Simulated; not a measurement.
# Bands by layer and vacuum level of trilayer T-GeI2

Aim: the bands that angle-resolved photoemission would see on trilayer T-GeI2, and the vacuum level. Spin–orbit coupling is left out of the bands unless a step names it.

Calculated with an electronic-structure code; DFT, LDA, plane-wave PAW, default files, scalar-relativistic.

## 1. Set-up

The cell holds 9 atoms: 6 I and 3 Ge. Cell: a = 4.263 Å, b = 4.263 Å, c = 33.058 Å, α = 90.0°, β = 90.0°, γ = 120.0°. It derives from GeI2. How the cell was made: sheets cut from a layered crystal; 3 sheets. Regions: L1, 1 atom (1 I); L2, 1 atom (1 Ge); L3, 1 atom (1 I); mid, 1 atom (1 Ge); rest, 5 atoms (4 I and 1 Ge). Vacuum lies along c.

## 2. Bands by layer

This is the main run. States are solved along the surface zone's path and weighed by where they lie along the normal, since photoemission sees the top layers.

Contents of input.yaml:

```yaml
crystal:
  lattice:
    - [4.2631292826, -3.0e-10, 0.0]
    - [-2.131564641, 3.6919782585, 0.0]
    - [0.0, 0.0, 33.0578673801]
  atoms:
    - { symbol: I, position: [0.3333333333, 0.6666666667, 0.739971027] }
    - { symbol: Ge, position: [0.0, 0.0, 0.6902621729] }
    - { symbol: I, position: [0.6666666667, 0.3333333333, 0.6404811104] }
    - { symbol: I, position: [0.0, 0.0, 0.5500253201] }
    - { symbol: Ge, position: [0.6666666667, 0.3333333333, 0.5004377034] }
    - { symbol: I, position: [0.3333333333, 0.6666666667, 0.4508474223] }
    - { symbol: I, position: [0.6666666667, 0.3333333333, 0.3609976341] }
    - { symbol: Ge, position: [0.3333333333, 0.6666666667, 0.3112048365] }
    - { symbol: I, position: [0.0, 0.0, 0.2614889532] }
kpoints:
  mp_grid: { grid: [6, 6, 1] }
scf:
  occupations: { method: fermi_dirac, width: 0.02 }
  n_extra_bands: 17
hamiltonian:
  xc: lda
  pseudopotentials: { kind: paw }
output:
  forces: true
  write_potential: true
  volumetric_format: []
  dos:
    projected: true
    de: 0.05
    e_range: [-30, 12]
    method: { smearing: { sigma: 0.12, scheme: gaussian } }
  eigenstates:
    kpoints:
      - [0.33333333, 0.33333333, 0.0]
      - [0.31666667, 0.31666667, 0.0]
      - [0.3, 0.3, 0.0]
      - [0.28333333, 0.28333333, 0.0]
      - [0.26666667, 0.26666667, 0.0]
      - [0.25, 0.25, 0.0]
      # [... 40 more points ...]
      - [0.36666667, 0.26666667, 0.0]
      - [0.35, 0.3, 0.0]
    e_range: [-8.0, 6.0]
    unfold:
      supercell_matrix: [[1, 0, 0], [0, 1, 0], [0, 0, 1]]
      layers:
        axis: 3
        edges: [0.140489, 0.335982, 0.42613, 0.57533, 0.665371, 0.86097]
```

On the command line:

```bash
dft run input.yaml --threads 8 --pin off --max-ram 20480MiB --backend cpu --events-out ev --progress --plain --runs-dir out
```

Numbers of over 12 decimals in the logs are rounded to 6 here.

What it wrote:

```text
scf.n_extra_bands = 17 over 72 filled bands (N_el = 144.0): the run solves 89 bands
Engine: dft, aarch64-unknown-linux-gnu
Pseudopotentials: kind: paw
Pseudopotential: I, paw, valence charge 17, recommended cutoff 420 eV (normal), I.paw
Pseudopotential: Ge, paw, valence charge 14, recommended cutoff 420 eV (normal), Ge.paw
Functional definition: SPW92
  exchange = slater_x
  correlation = pw_c
Crystal: 9 atoms, lattice volume = 520.310 Å³
Basis set: ecut = 420 eV, 10125 PW (Γ)
Bands: 89, of which v1, the nominal top of the filled ones, is band 72 counted from 1 (71 counted from 0)
Symmetry: 6 space group operations
Space group: P3m1 (ITA 156), of the structure as read, at distance tolerance 8.0e-5 Å
k-points: 7 of 36 (time reversal used)
Non-local potential: I, projectors of the file, l = 0: 2, l = 1: 2, l = 2: 2, l = 3: 2
Non-local potential: Ge, projectors of the file, l = 0: 2, l = 1: 2, l = 2: 3, l = 3: 1
PAW form: soft (Blöchl's): semilocal exchange-correlation on the pseudo side does not see the compensation charge
PAW frozen core: I, regenerated for the run's functional, and the local potential with it (the file was generated under x = pbe(κ = 0.804, μ = 0.219515), c = pbe(β = 0.066725))
PAW frozen core: Ge, regenerated for the run's functional, and the local potential with it (the file was generated under x = pbe(κ = 0.804, μ = 0.219515), c = pbe(β = 0.066725))
PAW one-centre angular grid: I, 590 points (default); XC on 64 Gauss nodes
PAW one-centre angular grid: Ge, 590 points (default); XC on 64 Gauss nodes
Initial density: superposition of atomic densities (neutral atoms: chi_scale 0, normalization atom), corrected by the library's trained network
Initial wavefunctions: pseudopotential atomic-orbital guess
Functional: x = slater, c = lda
SCF iter   1: F=—  HF=-56784.935872 eV  |F-HF|=—  |Δ(HF+E_count)|=         —  Δρ=3.03e-3  dr2=3.72e-2  ethr=1.77e-3  ⟨swp⟩=9.4  Hψ=2813  notcnv=0  defer=7
preconditioner: auto → Resta (q_TF=auto, 2.202 Å⁻¹)  ε∞=2.5  [insulator: Δε(μ)=1.628 eV  Ē_g=9.696 eV  σ=0.020 eV  W_gap=1.00  n_scr=112 (ndim 8)  ℏωp=12.0 eV  f_vac=0.436  D(μ)=0.00/eV (n_scr^D=0)  ε∞_Penn≈2.5  vacuum switching on, ρ_ref=6.8e-3 e/Å³]
SCF iter   2: F=—  HF=-56784.921106 eV  |F-HF|=—  |Δ(HF+E_count)|=   1.48e-2  Δρ=1.63e-3  dr2=7.27e-3  ethr=2.58e-5  ⟨swp⟩=3.0  Hψ=1123  notcnv=0  defer=57
SCF iter   3: F=—  HF=-56784.921559 eV  |F-HF|=—  |Δ(HF+E_count)|=   4.54e-4  Δρ=5.35e-4  dr2=1.47e-2  ethr=5.05e-6  ⟨swp⟩=3.0  Hψ=1036  notcnv=0  defer=57
SCF iter   4: F=—  HF=-56784.920074 eV  |F-HF|=—  |Δ(HF+E_count)|=   1.49e-3  Δρ=2.26e-4  dr2=7.02e-4  ethr=5.05e-6  ⟨swp⟩=2.9  Hψ=740  notcnv=0  defer=57
SCF iter   5: F=—  HF=-56784.920044 eV  |F-HF|=—  |Δ(HF+E_count)|=   2.93e-5  Δρ=8.10e-5  dr2=3.53e-5  ethr=4.87e-7  ⟨swp⟩=2.0  Hψ=860  notcnv=0  defer=57
SCF iter   6: F=—  HF=-56784.919771 eV  |F-HF|=—  |Δ(HF+E_count)|=   2.73e-4  Δρ=2.33e-5  dr2=4.89e-6  ethr=2.45e-8  ⟨swp⟩=2.0  Hψ=868  notcnv=0  defer=57
SCF iter   7: F=—  HF=-56784.919777 eV  |F-HF|=—  |Δ(HF+E_count)|=   6.34e-6  Δρ=9.92e-6  dr2=1.75e-6  ethr=3.39e-9  ⟨swp⟩=2.0  Hψ=790  notcnv=0  defer=57
SCF iter   8: F=—  HF=-56784.919778 eV  |F-HF|=—  |Δ(HF+E_count)|=   4.38e-7  Δρ=4.46e-6  dr2=1.13e-6  ethr=1.21e-9  ⟨swp⟩=2.0  Hψ=797  notcnv=0  defer=57
SCF iter   9: F=-56784.919778 eV  HF=-56784.919778 eV  |F-HF|=1.70e-8  |Δ(HF+E_count)|=   1.13e-7  Δρ=1.82e-6  dr2=2.82e-8  ethr=6.94e-11  ⟨swp⟩=19.4  Hψ=5155  notcnv=0
SCF 1 converged in 9 iterations: F = -56784.919778 eV  dr2 = 2.82e-8
  greatest PAW one-centre occupation: 1.000 electrons in one spin orbital (limit 2), on the I atom at site 5 (counted from 0), in its partial waves of l = 2
NSCF: frozen V_eff on 48 k-points
WARN: The output density's exchange-correlation potential varies sharply where the density is thin. Do not read a vacuum level from v_tot or v_xc, or from such a field of the output density. On a cell that repeats whose density bears no net charge and no dipole along the vacuum's axis use v_es (v_loc + v_h of the components); under efield.dipole_correction with no amplitude use v_es + v_field, which holds any externa [...]
SCF converged after 9 iterations
Free energy (F): -56784.919778 eV
Harris-Foulkes:  -56784.919778 eV  (|F-HF|=1.70e-8)
Internal energy: -56784.919778 eV  (E = F + TS)
E sigma→0 (E₀):  -56784.919778 eV
Fermi energy:    1.945846 eV
--- Per-component energies (eV) ---
  E_band       = -3494.803121
  E_kinetic    = 1468.369974
  E_local      = -148177.866658  (includes V_loc(G=0)·N_el)
  E_nonlocal   = 729.054898
  E_hartree    = 73437.905614
  E_xc         = -989.561295
  E_vxc        = -966.647647  (∫ρ·V_xc dr)
  E_paw        = -33758.801365  (= ΣΔE_a)
  E_vpaw       = -3423.498749  (= ΣTr[D̂ρ^β])
  E_aug_tail   = 0.001191  (compensation charges beyond the density's cutoff)
  E_ewald      = 50495.565594
  E_core_change = 10.412269  (= ΣΔE_core)
  E_smearing   = -0.000000  (= −TS)
  E_closure    = 0.000000  (closes the sum)
  Σ components = -56784.919778   (vs F -56784.919778, Δ=0.00e0)
--- Forces (eV/Å), atoms counted from 1 ---
  atom   1  I      0.00000000     0.00000000     0.09846558
  atom   2  Ge     0.00000000    -0.00000000     0.03741078
  atom   3  I      0.00000000    -0.00000000     0.00797038
  atom   4  I     -0.00000000     0.00000000     0.01557148
  atom   5  Ge     0.00000000    -0.00000000     0.00205015
  atom   6  I      0.00000000    -0.00000000    -0.00128010
  atom   7  I      0.00000000     0.00000000    -0.02385330
  atom   8  Ge    -0.00000000     0.00000000    -0.03918290
  atom   9  I     -0.00000000    -0.00000000    -0.09715702
  max |Σ_I F_I| component: 4.95e-6 eV/Å
--- Band table (eV; the first three rows and the last of 7) ---
  k-point 0: bands = [... 68 lower, 0.0069, 0.0069, 0.7521, 1.0675, 2.7557, 2.8129, 2.9214, 3.5862, ... 13 higher]
  k-point 1: bands = [... 68 lower, 0.3242, 0.8381, 0.8794, 0.9944, 3.1716, 3.3774, 3.5544, 3.9052, ... 13 higher]
  k-point 2: bands = [... 68 lower, 0.1205, 0.2644, 0.4273, 0.6440, 3.6118, 3.7540, 3.8663, 4.3099, ... 13 higher]
  k-point 6: bands = [... 68 lower, -0.2719, 0.9338, 0.9381, 1.0448, 4.3389, 4.3444, 4.6517, 4.7652, ... 13 higher]
```

Wall time 54 s (8 threads of Arm Neoverse V1, shared host); peak memory 2.9 GiB; 7.1 min of CPU time.

This step gave:

| Quantity | Value |
| --- | --- |
| free energy | -56784.9198 eV |
| Fermi energy | 1.946 eV |
| symmetry operations | 6 |
| gap on the k-mesh | 1.656 eV |
| zero of energy | valence-band maximum |
| share of occupied states in no projected shell | 0.0036 of the occupied states in the window |
| ionisation potential, upper face | 5.869 eV |
| upper vacuum level less the lowest empty level (Kohn–Sham affinity) | 4.274 eV |
| ionisation potential, lower face | 5.869 eV |
| gap on the path | 1.595 eV |

A(k,E), total over k along the path and E. Zero: valence-band maximum.

Values in eV⁻¹, 12 rows by 16 columns, each cell a mean:
```
0.5 0.7 1.2 1.5 1.6 1.7 1.8 1.7 1.8 2.1 2.1 2.0 2.0 2.0 1.5 0.6
4.6 4.3 3.3 1.9 0.7 0.4 0.4 0.4 0.6 1.6 3.0 3.7 3.9 3.4 3.9 4.6
2.9 3.1 4.0 5.1 4.9 3.3 2.2 2.7 4.5 4.6 3.9 3.4 3.3 4.1 3.6 2.9
0.4 0.5 0.7 1.2 2.6 4.3 5.2 4.9 3.2 2.0 1.4 1.2 1.2 0.7 0.4 0.4
0.4 0.4 0.4 0.4 0.5 0.7 1.0 0.8 0.6 0.5 0.4 0.3 0.3 0.3 0.3 0.4
2.4 2.4 2.4 2.6 2.9 2.8 2.3 2.5 2.9 2.5 1.6 1.1 0.9 1.3 2.1 2.4
3.3 3.5 3.6 4.0 5.2 6.9 9.4 8.0 5.3 4.9 5.4 5.7 5.6 4.9 3.7 3.2
2.6 2.9 4.1 4.5 4.9 5.4 4.0 4.9 6.0 5.2 4.4 4.1 4.0 3.5 3.0 2.6
4.7 4.6 4.1 4.2 2.9 1.0 0.5 0.6 1.8 3.0 3.1 3.0 3.2 3.9 4.5 4.7
2.9 2.5 1.9 0.8 0.4 0.2 0.2 0.2 0.3 0.6 1.6 2.3 2.4 2.4 2.6 2.9
0.3 0.3 0.2 0.2 0.2 0.2 0.2 0.2 0.2 0.2 0.2 0.3 0.3 0.3 0.3 0.3
0.1 0.1 0.1 0.2 1.2 1.7 1.9 1.8 1.5 0.7 0.1 0.1 0.1 0.1 0.1 0.1
```
Columns: k along the path (Å⁻¹) from 0 to 2.32; rows upwards: E (eV) from -6.85 to 5.68.

A(k,E), top over k along the path and E. Zero: valence-band maximum.

Ten even steps from '0' (0.02 eV⁻¹) to '9' (2.68 eV⁻¹), each cell a mean:
```
000011222333233333221111111100
000000000000100000011122211000
333211000000000000012223322333
555554321000000012344444334555
222333455311111355432222244322
000112345666666643332222210000
000000001233333321100000000000
000000000001210000000000000000
000000000000000000000000000000
000000111110000100000000000000
222222222222222232211100011222
111222222345654333344433332111
443333345679997533334444443344
222223433453234554332222222222
012232234310001233344444432110
333333431000000012211122233333
554332100000000000122111112345
111100000000000000001122221111
000000000000000000000000000000
000000000000000000000000000000
000000000000000000000000000000
000000011222222221000000000000
```
Columns: k along the path (Å⁻¹) from 0 to 2.32; rows upwards: E (eV) from -6.85 to 5.68.

A(k,E), middle over k along the path and E. Zero: valence-band maximum.

Ten even steps from '0' (0.02 eV⁻¹) to '9' (3.47 eV⁻¹), each cell a mean:
```
000011110000000011111111111100
000000000000000000111111221000
443221000000000000122233323344
334444321000000012333333222333
222233445311011344332222244322
001112334566666543333222210000
000000001234344321100000000000
000000000001211000000000000000
000000000000000000000000000000
111111111111111110000000000111
222222233332222333221111122222
111222333345554444444444433111
333322335569997433333444432233
222223443454345554333222233222
112333234321112334444444322211
333332332100000122222222344333
554433210000000001222111112455
122110000000000000011222222221
000000000000000000000000000000
000000000000000000000000000000
000000000000000000000000000000
000000001222222211000000000000
```
Columns: k along the path (Å⁻¹) from 0 to 2.32; rows upwards: E (eV) from -6.85 to 5.68.

Peaks of A(k,E) at the labelled points: for each region the eleven nearest the zero at most, each over 6 % of that point's highest, and the highest may be left out; weight and spread sum the levels within three half widths or 0.3 eV, so near peaks share levels. Peaks of the spectral function, the first 40 of 70 rows:

```
point  weight on  E (eV)  A (1/eV)  weight near the peak  rms spread of levels (eV)
    K      total   -3.73     7.908                     9                      0.264
    K      total   -3.27     6.371                     7                      0.236
    K      total   -1.73     6.215                     6                      0.183
    K      total   -1.41     6.106                     6                      0.183
    K      total   -0.13     4.769                     3                      0.051
    K      total    3.27     4.483                     4                      0.188
    K      total    3.65     4.978                     9                      0.374
    K      total    4.17     6.792                     6                      0.197
    K        top   -3.69     1.823                  1.87                      0.243
    K        top   -3.29     1.372                 1.727                      0.232
    K        top   -1.73     1.215                 1.265                       0.18
    K        top   -1.41     1.388                 1.265                       0.18
    K        top   -0.15     0.968                  0.58                       0.03
    K        top    3.65       1.5                 2.153                      0.332
    K        top    3.99     1.588                 1.798                       0.25
    K     middle   -3.89     2.562                 1.729                      0.106
    K     middle   -3.27      1.94                 1.584                      0.241
    K     middle   -1.75     1.839                 1.529                      0.179
    K     middle   -0.07     1.517                 0.947                      0.042
    K     middle    3.25     1.465                 0.953                       0.13
    K     middle    4.19     2.386                 1.706                      0.124
    Γ      total   -6.69      3.37                     3                       0.15
    Γ      total   -1.21     15.18                    14                      0.175
    Γ      total   -0.35      3.21                     2                      0.158
    Γ      total    1.73     5.058                     3                      0.069
    Γ      total    2.51      9.94                     6                      0.011
    Γ      total    5.35     3.462                     2                       0.02
    Γ        top   -6.69      0.97                 0.777                      0.128
    Γ        top   -1.21     3.863                 3.163                       0.14
    Γ        top   -0.37     0.617                 0.301                      0.155
    Γ        top    1.73     1.171                 0.667                      0.057
    Γ        top    2.51     2.566                 1.556                      0.005
    Γ        top    5.35     1.227                 0.749                       0.02
    Γ     middle   -6.53     0.883                 0.891                      0.183
    Γ     middle   -1.29     3.916                 3.962                      0.193
    Γ     middle   -0.31     0.981                 0.736                      0.154
    Γ     middle   -0.05     1.058                 0.736                      0.154
    Γ     middle    1.79     1.607                 0.978                      0.081
    Γ     middle    2.49     3.176                 1.911                      0.008
    M      total   -4.17     3.625                     3                      0.151
```

The DOS has structure finer than the step of the table below, so its rows give means over 1 eV, whole bins alone (the curve runs from -26.2 to 6.47 eV). Peaks (eV: height): total -24.3: 124, -12.0: 20.8; I 5p -3.3: 7.36, -2.1: 9.24, -1.7: 9.99, -1.1: 12.4; I 5s -12.0: 19.4; Ge 4s -7.7: 7.55, -7.3: 3.90, -0.1: 1.61; Ge 4p -3.3: 3.06, 2.9: 7.73, 3.5: 8.33, 4.0: 5.30.

DOS against E, zero at the valence-band maximum; means over each step; values in states/eV/cell:

```
E (eV)    total     I 5p     I 5s    Ge 4s    Ge 4p    Ge 3d
   -25    0.953   1.6e-4   8.6e-5        0        0    0.953
   -24     29.0  0.00467  0.00234        0   1.6e-4     29.0
   -23        0        0        0        0        0        0
   -22        0        0        0        0        0        0
   -21        0        0        0        0        0        0
   -20        0        0        0        0        0        0
   -19        0        0        0        0        0        0
   -18        0        0        0        0        0        0
   -17        0        0        0        0        0        0
   -16        0        0        0        0        0        0
   -15        0        0        0        0        0        0
   -14   3.4e-4        0   2.8e-4   5.7e-5        0        0
   -13     2.61   0.0573     2.12    0.279    0.149        0
   -12     9.39   0.0526     8.59    0.137    0.602  0.00240
   -11        0        0   2.2e-5        0        0        0
   -10        0        0        0        0        0        0
    -9        0        0        0        0        0        0
    -8     3.05    0.682    0.117     2.24  0.00136        0
    -7     2.93    0.629    0.372     1.92  0.00209        0
    -6   0.0265  0.00523  0.00555   0.0156        0        0
    -5   0.0413   0.0273   5.4e-4        0   0.0133        0
    -4     4.75     3.26   0.0748  0.00940     1.39   3.1e-4
    -3     8.31     5.93    0.111   0.0709     2.15   5.4e-4
    -2     9.01     7.63   0.0733   0.0826     1.16  0.00154
    -1     10.1     9.19   0.0319    0.469    0.267  0.00230
     0     3.81     2.97  0.00935    0.724   0.0592   1.7e-4
     1  0.00590   2.6e-4   6.8e-4   8.1e-6  0.00471        0
     2     1.51    0.267   0.0854  0.00205     1.08        0
     3     9.67     2.56    0.236  0.00734     6.21        0
     4     6.61     2.15    0.124  0.00348     3.73        0
     5     2.20    0.110  0.00765  0.00169    0.135        0
```

Simulated valence spectra by photon energy, shown to 13 eV, since a deeper line would dwarf them at some energies; the 100 % can be that line's tail at the edge; this run's widths, added to any smearing of the DOS itself: Gaussian 0.35 eV, Lorentzian 0.05 eV plus 0.03 an eV of depth. Table of intensity by binding energy, zero at the valence-band maximum; values in % of the maximum within 13 eV:

```
binding energy (eV)  21.2 eV  40.8 eV  1486.7 eV  2150 eV  5950 eV
               -1.0    0.654    0.659      0.928    0.867    0.615
               -0.5     1.51     1.46       2.04     1.98     1.47
                0.0     26.3     24.9       35.3     35.4     27.2
                0.5     42.9     42.0       53.0     52.6     39.6
                1.0     80.2     77.5       86.1     85.0     62.6
                1.5     93.1     93.7       91.8     89.4     64.0
                2.0     70.4     68.8       73.5     71.7     51.4
                2.5     52.0     48.7       56.0     54.2     38.3
                3.0     50.0     44.4       56.8     55.3     39.4
                3.5     39.3     34.1       45.6     44.4     31.6
                4.0     31.2     26.3       36.8     35.7     25.3
                4.5     7.00     5.62       9.32     9.13     6.63
                5.0     1.42     1.33       2.32     2.20     1.62
                5.5    0.817    0.890       1.83     1.72     1.31
                6.0    0.746    0.968       2.38     2.29     1.84
                6.5     1.83     2.87       7.99     7.94     6.75
                7.0     5.00     8.11       23.4     23.5     20.1
                7.5     7.92     12.7       36.6     36.7     31.0
                8.0     4.85     7.64       22.0     22.0     18.5
                8.5    0.794     1.33       4.07     3.97     3.32
                9.0    0.340    0.678       2.30     2.19     1.84
                9.5    0.213    0.558       2.13     2.01     1.74
               10.0    0.155    0.596       2.52     2.41     2.16
               10.5    0.121    0.806       3.67     3.58     3.34
               11.0        -     1.50       7.13     7.12     6.89
               11.5        -     5.34       25.8     26.3     26.1
               12.0        -     19.2       93.4     95.8     95.7
               12.5        -     12.1       62.2     64.0     64.2
```

(Continued in part 2 of 3.)

[Logs are printed without paths, hosts, clocks, repeated set-up lines and the standing remarks that a program may print on its own settings, such as how far it seeks lower states.]

[Hosts, paths, dates, database ids (printed as entryN), source tags and the programs' standing remarks are cut or masked in the printed files.]

[Maps of the electrostatic potential energy from the program leave out the sawtooth potential of an applied field or a dipole correction, so their vacuum need not be flat; work functions include it.]
